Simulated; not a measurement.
# GaN (F-43m): gap on mesh against volume, fitted and tested on a withheld row

System: GaN (F-43m), 1 N and 1 Ga in the cell. From the study “GaN (F-43m): zone-centre modes under pressure”.

Method: DFT LDA, scalar-relativistic, plane waves, PAW; PAW set soft_1. Settings shared by all rows: cutoff 420 eV. The PAW files were made for PBE; the program adapts parts of them to the functional of the run, but their partial waves stay those of PBE, an approximation that was not tested in this session. Only the zone centre was solved, so an instability at another wavevector cannot show here.

Each row is one cell with its response, relaxed at fixed volume as far as symmetry leaves anything free; energies are extrapolated to zero smearing, and E0 is that at rest; shape and atoms are relaxed in each cell where symmetry leaves them free.

Computed values, one withheld:

| volume (Å³/atom) | gap on mesh (eV) |
| --- | --- |
| 9.9485 | 2.645 |
| 10.17 | 2.504 |
| 10.391 | 2.364 |
| 10.612 | 2.228 |
| 10.833 | 2.093 |
| 10.943 | 2.027 |
| 11.054 | 1.961 |
| 11.275 | ? |
| 11.496 | 1.707 |
| 11.717 | 1.583 |

**Question.** Choose a law, fit it, and give the withheld gap on mesh (volume = 11.275 Å³/atom).

**Law.** While the same band edges bound the gap, it moves smoothly with the deformation; a parabola in u = ln(V/10.943) holds the slope and its change. In symbols, E_g = c0 + c1 u + c2 u², with gap on mesh in eV.

**Fit.** Least squares on 9 rows gives c0 = 2.02754, c1 = -6.50077 and c2 = -0.11615.

| volume (Å³/atom) | u | computed | fit | computed − fit |
| --- | --- | --- | --- | --- |
| 9.9485 | -0.095278 | 2.645 | 2.6459 | -0.0009 |
| 10.17 | -0.073258 | 2.504 | 2.5031 | 0.0009 |
| 10.391 | -0.05176 | 2.364 | 2.3637 | 0.0003 |
| 10.612 | -0.030715 | 2.228 | 2.2271 | 0.0009 |
| 10.833 | -0.010103 | 2.093 | 2.0932 | -0.0002 |
| 10.943 | 0 | 2.027 | 2.0275 | -0.0005 |
| 11.054 | 0.010092 | 1.961 | 1.9619 | -0.0009 |
| 11.496 | 0.049299 | 1.707 | 1.7068 | 0.0002 |
| 11.717 | 0.068341 | 1.583 | 1.5827 | 0.0003 |

The slope at u = 0 is -6.5 eV per unit of ln V, the volume deformation potential of the gap.

**Prediction.** At volume = 11.275 Å³/atom, u = 0.029888, so the law predicts 1.8331 eV. The computed value is 1.833 eV, within one unit of its last digit of the prediction. The row lies between fitted rows, so this is an interpolation. The miss is of the size of the rounding of the printed values.

Wall times in the study that this comes from, which may hold more runs than are used here (LDA, GaN, 2 atoms, cutoff 420 eV), all on 4 threads of Intel Xeon Platinum 8581C at 2.30GHz (Emerald Rapids), shared host:

| run | k-mesh | runs | wall time |
| --- | --- | --- | --- |
| cell relaxation | 10×10×10 | 1 | 3.4 s |
| cell relaxation | 12×12×12 | 1 | 0.87 s |
| DFPT phonons and Raman tensors | 12×12×12 | 1 | 39 s |
| SCF | 12×12×12 | 9 | 0.44 to 0.48 s each |
| DFPT phonons | 12×12×12 | 9 | 11 to 12 s each |

[Hosts, paths, dates, database ids (printed as entryN), source tags and the programs' standing remarks are cut or masked in the printed files.]
